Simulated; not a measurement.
# Collinear magnetic orders of LaCoSi, part 2 of 2

Aim: find out whether LaCoSi carries moments, and which collinear order costs least.

Plane-wave spin-polarised DFT; first run at PBE; each input names its own settings.

So far. Step 2 (Run 1 (ferro ++)): The run ends ferromagnetic, with moments up to 0.446 μB.

In doubt: warnings of the run leave room for a lower electronic state (step 3), so energies may not be the lowest and differences between runs may mislead.

### Step 3. Order 2, typed as antiferro +− (continued)

Level of this step: PBE; plane-wave spin-polarised DFT, collinear, default PAW files, self-consistent single point.

The site moment vanishes on all atoms.

The run ends non-magnetic by the rule used here (no moment over 0.15 μB; the largest is 0.000), 7.83 meV an atom above the first run in free energy.

### Step 4. Start 3: antiferro q=(0,1/2,0) +−+−

Wavevectors q are in fractions of the reciprocal vectors of the first cell as typed.

This order needs a doubled cell of 12 atoms.

File input.yaml:

```yaml
crystal:
  lattice:
    - [4.06113066, 0.0, 0.0]
    - [0.0, 8.12226132, 0.0]
    - [0.0, 0.0, 7.30427839]
  atoms:
    - { symbol: La, position: [0.0, 0.25, 0.30481981] }
    - { symbol: La, position: [0.0, 0.75, 0.30481981] }
    - { symbol: La, position: [0.5, 0.0, 0.69518019] }
    - { symbol: La, position: [0.5, 0.5, 0.69518019] }
    - { symbol: Co, position: [0.0, 0.0, 0.0], spin: 2.0 }
    - { symbol: Co, position: [0.0, 0.5, 0.0], spin: -2.0 }
    - { symbol: Co, position: [0.5, 0.25, 0.0], spin: 2.0 }
    - { symbol: Co, position: [0.5, 0.75, 0.0], spin: -2.0 }
    - { symbol: Si, position: [0.0, 0.25, 0.84599804] }
    - { symbol: Si, position: [0.0, 0.75, 0.84599804] }
    - { symbol: Si, position: [0.5, 0.0, 0.15400196] }
    - { symbol: Si, position: [0.5, 0.5, 0.15400196] }
magnetization:
  spin_polarized: true
kpoints:
  mp_grid: { grid: [10, 5, 6] }
hamiltonian:
  xc: pbe
scf:
  occupations: { method: fermi_dirac, width: 0.05 }
  lower_state_search: "off"
checkpoint:
  write: ground.run
  compress: false
  write_wavefunctions: false
  write_every: 100000
```

Launch:

```bash
dft run input.yaml --threads 4 --pin off --max-ram 8192MiB --backend cpu --events-out ev --progress --plain --runs-dir out
```

Numbers of over 12 decimals in the logs are rounded to 6 here.

The program printed:

```text
[...]
Crystal: 12 atoms, lattice volume = 240.936 Å³
Basis set: ecut = 420 eV, 4707 PW (Γ)
Bands: 82, of which v1, the nominal top of the filled ones, is band 64 counted from 1 (63 counted from 0)
Symmetry: 4 space group operations
[...]
k-points: 96 of 300
[...]
Starting moments: Σ|m| = 8 μB on 4 of 12 sites
[...]
Free energy (F): -48056.310781 eV
[...]
Internal energy: -48056.226431 eV  (E = F + TS)
E sigma→0 (E₀):  -48056.268606 eV
Entropy (-TS):   -0.084350 eV (-7.029 meV/atom)
Fermi energy:    12.516018 eV
[...]
[key lines of the parts left out:]
SCF converged after 23 iterations
Magnetization: 0.0000 μB (64.0000 up, 64.0000 down)
```

Run time: 46 s. Hardware: 4 threads of Intel Xeon Platinum 8559C (Emerald Rapids), shared host; peak memory 2.4 GiB; 3 min of CPU time.

Site moment by atom:

```csv
atom,site moment (μB)
La1,0.0000
La2,0.0000
La3,0.0000
La4,0.0000
Co5,-0.0001
Co6,0.0001
Co7,-0.0001
Co8,0.0001
Si9,0.0000
Si10,0.0000
Si11,0.0000
Si12,0.0000
```

The run ends non-magnetic by the rule used here (no moment over 0.15 μB; the largest is 0.000), 7.83 meV an atom above the first run in free energy.

### Step 5. Start 4: antiferro q=(1/2,1/2,0) +−+−

A self-consistent run from these starting moments shows which magnetic state they lead to.

The cell is doubled to 12 atoms to hold this order.

This run holds the same structure in another cell (a 4.061 → 8.122 Å, b 8.122 → 5.743 Å, γ 90.0 → 45.0°).

input.yaml, the sections that differ from step 4:

```yaml
crystal:
  lattice:
    - [8.12226132, 0.0, 0.0]
    - [4.06113066, 4.06113066, 0.0]
    - [0.0, 0.0, 7.30427839]
  atoms:
    - { symbol: La, position: [0.75, 0.5, 0.30481981] }
    - { symbol: La, position: [0.25, 0.5, 0.30481981] }
    - { symbol: La, position: [0.25, 0.0, 0.69518019] }
    - { symbol: La, position: [0.75, 0.0, 0.69518019] }
    - { symbol: Co, position: [0.0, 0.0, 0.0], spin: 2.0 }
    - { symbol: Co, position: [0.5, 0.0, 0.0], spin: -2.0 }
    - { symbol: Co, position: [0.0, 0.5, 0.0], spin: 2.0 }
    - { symbol: Co, position: [0.5, 0.5, 0.0], spin: -2.0 }
    - { symbol: Si, position: [0.75, 0.5, 0.84599804] }
    - { symbol: Si, position: [0.25, 0.5, 0.84599804] }
    - { symbol: Si, position: [0.25, 0.0, 0.15400196] }
    - { symbol: Si, position: [0.75, 0.0, 0.15400196] }
kpoints:
  mp_grid: { grid: [5, 10, 6] }
# magnetization, hamiltonian, scf, checkpoint: as in step 4
```

The program printed:

```text
[...]
Crystal: 12 atoms, lattice volume = 240.936 Å³
Basis set: ecut = 420 eV, 4773 PW (Γ)
Bands: 82, of which v1, the nominal top of the filled ones, is band 64 counted from 1 (63 counted from 0)
Symmetry: 8 space group operations
[...]
k-points: 72 of 300
[...]
Starting moments: Σ|m| = 8 μB on 4 of 12 sites
[...]
Free energy (F): -48056.344259 eV
[...]
Internal energy: -48056.284520 eV  (E = F + TS)
E sigma→0 (E₀):  -48056.314390 eV
Entropy (-TS):   -0.059740 eV (-4.978 meV/atom)
Fermi energy:    12.497146 eV
[...]
[key lines of the parts left out:]
SCF converged after 18 iterations
Magnetization: 0.0000 μB (64.0000 up, 64.0000 down)
```

The job ended after 30 s (4 threads; peak memory 2 GiB).

The run ends antiferromagnetic, with moments up to 0.349 μB, 5.04 meV an atom above the first run in free energy.

### Step 6. Energies of the orders

Lowest of the starts tried; no proof of the ground state; «order kept» is no where a typed moment turned over or fell under 0.15 μB. Ranking, by row:

```csv
typed order,final state,order kept,energy over the lowest (meV an atom),energy (meV a magnetic atom),largest moment (μB),net moment (μB a cell),atoms
ferro ++,ferromagnetic,yes,0,0,0.446,0.712,6
"antiferro q=(1/2,1/2,0) +-+-",antiferromagnetic,yes,5.04,15.12,0.349,0,12
"antiferro q=(0,1/2,0) +-+-",non-magnetic,no,7.83,23.49,0,0,12
antiferro +-,non-magnetic,no,7.83,23.49,0,0,6
```

### Step 7. Summary of results

```
lowest state found                : ferromagnetic (typed ferro ++)
largest site moment in that state : 0.446 μB
net moment a cell in that state   : 0.71 μB
next state                        : antiferromagnetic, 15.1 meV a magnetic atom higher
```

Of the runs that finished, the ferromagnetic state from the start «ferro ++» lies lowest, with moments up to 0.446 μB, 15 meV a magnetic atom below the next, an antiferromagnetic state. 2 of 4 starts lost or turned typed moments, so their energies belong to the state reached, not the one typed.

Caveats: Only free energies at a smearing of 0.05 eV are compared; with states at the Fermi level the differences shift at zero width. Only 3 distinct end states were reached, which is no proof of the ground state: further patterns and wavevectors are not in the ranking. The cell is a computed entry of a database, at its computed volume; whether it is the phase that this substance takes at low temperature was not checked, so the results belong to this structure alone. The program's own search for lower states was off in the run that this rests on.

[Logs and program files are shortened in this print: banners, set-up blocks, solver, clock and traceback lines can be left out without a mark of their own.]

[Logs are printed without paths, hosts, clocks, repeated set-up lines and the standing remarks that a program may print on its own settings, such as how far it seeks lower states.]

[Hosts, paths, dates, database ids (printed as entryN), source tags and the programs' standing remarks are cut or masked in the printed files.]

[Where a cell is said to come from a database of computed structures, the database is the Materials Project.]
